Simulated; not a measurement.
## VBiO4 (I4_1/a): G0W0 levels on several kinds of atomic data

How far do the atomic datasets move the G0W0 levels of VBiO4 (I4_1/a)?

Method: G0W0 on PBE, plane waves, several kinds of atomic data.

Most raw output is cut from this account.

## Step 1: The structure

It takes space group I4_1/a (No. 88, tetragonal). The conventional cell has a = 5.122 Å, b = 5.122 Å, c = 11.592 Å, α = 90.00°, β = 90.00°, γ = 90.00°. Nearest to V lie 4 O at 1.73 Å. Nearest to Bi lie 8 O at 2.42 to 2.47 Å. Nearest to O lie 1 V at 1.73 Å and 2 Bi at 2.42 to 2.47 Å. Farther neighbours and most contacts between anions are not listed.

Coordinates:

```cif
data_structure
_symmetry_space_group_name_H-M 'P 1'
_symmetry_Int_Tables_number 1
_cell_length_a 6.8346
_cell_length_b 6.8346
_cell_length_c 6.8346
_cell_angle_alpha 135.986
_cell_angle_beta 135.986
_cell_angle_gamma 64.001
_cell_volume 152.07
loop_
_atom_site_label
_atom_site_type_symbol
_atom_site_fract_x
_atom_site_fract_y
_atom_site_fract_z
_atom_site_occupancy
V1 V 0.50000 0.50000 0.00000 1
V2 V 0.25000 0.75000 0.50000 1
Bi3 Bi 0.00000 0.00000 0.00000 1
Bi4 Bi 0.75000 0.25000 0.50000 1
O5 O 0.17085 0.56190 0.89101 1
O6 O 0.31190 0.92090 0.89105 1
O7 O 0.02984 0.42085 0.10895 1
O8 O 0.67090 0.27984 0.10899 1
O9 O 0.07910 0.97016 0.39101 1
O10 O 0.72016 0.82915 0.39105 1
O11 O 0.57915 0.68810 0.60899 1
O12 O 0.43810 0.32910 0.60895 1
```

The cell and positions are those that the Materials Project relaxed with its own functionals (PBE, PBE+U or r2SCAN), kept fixed. Spin-orbit coupling is left out unless a step names it.

## Step 2: PAW set soft_1 data

G0W0 replaces the xc potential by the self-energy, built once from these orbitals. Only a window of levels is corrected, while the sums run over the empty bands that the input names. This step takes PAW set soft_1 files.

This step: G0W0 on PBE, plane waves, PAW; PAW set soft_1.

Input file input.yaml:

```yaml
crystal:
  lattice:
    - [-2.56105292, 2.56105292, 5.7960647]
    - [2.56105292, -2.56105292, 5.7960647]
    - [2.56105292, 2.56105292, -5.7960647]
  atoms:
    - { symbol: V, position: [0.5, 0.5, 0.0] }
    - { symbol: V, position: [0.25, 0.75, 0.5] }
    - { symbol: Bi, position: [0.0, 0.0, 0.0] }
    - { symbol: Bi, position: [0.75, 0.25, 0.5] }
    - { symbol: O, position: [0.17085109, 0.56190276, 0.89100626] }
    - { symbol: O, position: [0.31190276, 0.9208965, 0.89105167] }
    - { symbol: O, position: [0.02984483, 0.42085109, 0.10894833] }
    - { symbol: O, position: [0.6708965, 0.27984483, 0.10899374] }
    - { symbol: O, position: [0.0791035, 0.97015517, 0.39100626] }
    - { symbol: O, position: [0.72015517, 0.82914891, 0.39105167] }
    - { symbol: O, position: [0.57914891, 0.68809724, 0.60899374] }
    - { symbol: O, position: [0.43809724, 0.3291035, 0.60894833] }
kpoints:
  mp_grid: { grid: [2, 2, 2] }
hamiltonian:
  xc: pbe
  pseudopotentials: { kind: paw, paw: { folder: soft_1 } }
scf:
  occupations: { method: fixed }
gw:
  n_empty_bands: 634
  ecut_chi: 150.0
  qp_bands: [v6, c3]
  qp_kpoints: [[0, 0, 0]]
  screening: { model: contour_deformation }
```

On the command line:

```sh
> dft run input.yaml --threads 3 --pin off --max-ram 92160MiB --backend cuda --events-out ev --progress --plain --runs-dir out --devices 1 --max-vram 13GiB
```

Elapsed: 15 s, on 1 × NVIDIA H100 80GB HBM3 (shared by 6 runs) with 3 threads of AMD EPYC 7R13 (Zen 3), shared host; peak memory 1.4 GiB; 18 s of CPU time.

Numbers from this step:

```
bands summed                                 : 686
RPA ε∞ on this mesh (eigenvalues)            : 5.932, 7.750, 7.750
plane waves in the screening matrix          : 615
q-points in the mesh                         : 8
least direct G0W0 gap on the computed points : 4.204 eV
```

## Step 3: Hard PAW data

This step: G0W0 on PBE, plane waves, PAW.

input.yaml: that of step 2 with these lines changed.

```diff
@@ -22,3 +22,3 @@
   xc: pbe
-  pseudopotentials: { kind: paw, paw: { folder: soft_1 } }
+  pseudopotentials: { kind: paw, source: dft }
 scf:
```

Wall time 23 s (1 × NVIDIA H100 80GB HBM3 (shared by 6 runs) with 3 threads); peak memory 2 GiB.

This step gave:

```
bands summed                                 : 694
RPA ε∞ on this mesh (eigenvalues)            : 5.937, 7.772, 7.772
plane waves in the screening matrix          : 615
q-points in the mesh                         : 8
least direct G0W0 gap on the computed points : 4.169 eV
```

## Step 4: Norm-conserving data

This step: G0W0 on PBE, plane waves, norm-conserving pseudopotentials.

input.yaml: that of step 3 with these lines changed.

```diff
@@ -22,3 +22,3 @@
   xc: pbe
-  pseudopotentials: { kind: paw, source: dft }
+  pseudopotentials: { kind: nc }
 scf:
```

Elapsed: 21 s, on 1 × NVIDIA H100 80GB HBM3 (shared by 6 runs) with 3 threads; peak memory 2.2 GiB.

This step gave:

| Quantity | Value |
| --- | --- |
| bands summed | 686 |
| RPA ε∞ on this mesh (eigenvalues) | 5.930, 7.745, 7.745 |
| plane waves in the screening matrix | 615 |
| least direct G0W0 gap on the computed points | 4.205 eV |

## Step 5: All-electron data

This step: G0W0 on PBE, plane waves, all-electron datasets made for the crystal.

input.yaml: that of step 4 with these lines changed.

```diff
@@ -22,3 +22,3 @@
   xc: pbe
-  pseudopotentials: { kind: nc }
+  pseudopotentials: { kind: all_electron }
 scf:
```

Run time: 94 s. Hardware: 1 × NVIDIA H100 80GB HBM3 (shared by 6 runs) with 3 threads; peak memory 7.5 GiB.

Numbers from this step:

* bands summed: 772
* RPA ε∞ on this mesh (eigenvalues): 5.945, 7.787, 7.787
* plane waves in the screening matrix: 615
* least direct G0W0 gap on the computed points: 4.164 eV

## Step 6: The levels at Γ

PBE levels at Γ, in eV from the top filled level at Γ, which need not be the valence top:

| band | PAW set soft_1 | hard PAW | norm-conserving | all-electron |
| --- | --- | --- | --- | --- |
| v6 | -1.210 | -1.209 | -1.208 | -1.208 |
| v5 | -1.120 | -1.117 | -1.120 | -1.118 |
| v4 | -0.485 | -0.486 | -0.488 | -0.484 |
| v3 | -0.215 | -0.214 | -0.214 | -0.214 |
| v2 | -0.215 | -0.214 | -0.214 | -0.214 |
| v1 | 0.000 | 0.000 | 0.000 | 0.000 |
| c1 | 2.847 | 2.842 | 2.855 | 2.840 |
| c2 | 3.308 | 3.303 | 3.319 | 3.302 |
| c3 | 3.553 | 3.547 | 3.562 | 3.547 |

G0W0 levels at Γ, in eV from the top filled level at Γ, which need not be the valence top:

| band | PAW set soft_1 | hard PAW | norm-conserving | all-electron |
| --- | --- | --- | --- | --- |
| v6 | -1.349 | -1.318 | -1.327 | -1.316 |
| v5 | -1.182 | -1.187 | -1.188 | -1.189 |
| v4 | -0.476 | -0.461 | -0.468 | -0.459 |
| v3 | -0.275 | -0.283 | -0.280 | -0.285 |
| v2 | -0.275 | -0.283 | -0.280 | -0.285 |
| v1 | 0.000 | 0.000 | 0.000 | 0.000 |
| c1 | 4.204 | 4.169 | 4.205 | 4.164 |
| c2 | 4.702 | 4.669 | 4.707 | 4.664 |
| c3 | 4.987 | 4.954 | 4.987 | 4.950 |

Times are wall times on 1 × NVIDIA H100 80GB HBM3 (shared by 6 runs) with 3 threads of AMD EPYC 7R13 (Zen 3), shared host, good to a factor of about two.

| data | cutoff (eV) | plane waves | electrons | time | host memory (GiB) |
| --- | --- | --- | --- | --- | --- |
| PAW set soft_1 | 420 | 2995 | 104.0 | 15 s | 1.4 |
| hard PAW | 930 | 9761 | 120.0 | 23 s | 2.0 |
| norm-conserving | 1240 | 15117 | 104.0 | 21 s | 2.2 |
| all-electron | 3630 | 75485 | 276.0 | 94 s | 7.5 |

## Step 7: Outcome

```yaml
paw_set_soft_1: direct gap at Γ 4.20 eV (start 2.85 eV)
hard_paw: direct gap at Γ 4.17 eV (start 2.84 eV)
norm_conserving: direct gap at Γ 4.21 eV (start 2.85 eV)
all_electron: direct gap at Γ 4.16 eV (start 2.84 eV)
settings: 2×2×2 mesh, 634 empty bands, screening to 150 eV
```

**Reading.** Against the all-electron run, the direct G0W0 gap at Γ differs by +0.04 eV (PAW set soft_1), +0.005 eV (hard PAW) and +0.04 eV (norm-conserving), and the starting gap by +0.01, +0.002 and +0.01 eV. The largest difference in any level is +0.04 eV, for c2 on norm-conserving data. All runs share mesh, empty bands and screening cutoff, which are modest; harder data converge more slowly in bands, so part of the differences is basis error. Where an edge is built on 6p states of lead, bismuth or thallium, scalar-relativistic gaps usually stand too wide, by a few tenths to over one eV. The runs have no spin polarisation. For a closed low-spin shell that is the natural state; where a d or f shell is open it is a constraint, and the gap is then not the crystal's own. With d states at the gap, one-shot GW leans hard on its start. The many-body steps are scalar-relativistic: spin-orbit coupling is not in them.

[Paths, hosts, dates, memory and timing lines, banners, echoed tables and standing remarks are left out of the program output.]

[Logs are printed without paths, hosts, clocks, repeated set-up lines and the standing remarks that a program may print on its own settings, such as how far it seeks lower states.]

[Runs of the session that timed out or met a known fault of the program may be left out.]

[Cells called generated may have been cut or substituted from an entry of the Crystallography Open Database or the Materials Project.]

[Hosts, paths, dates, database ids (printed as entryN), source tags and the programs' standing remarks are cut or masked in the printed files.]
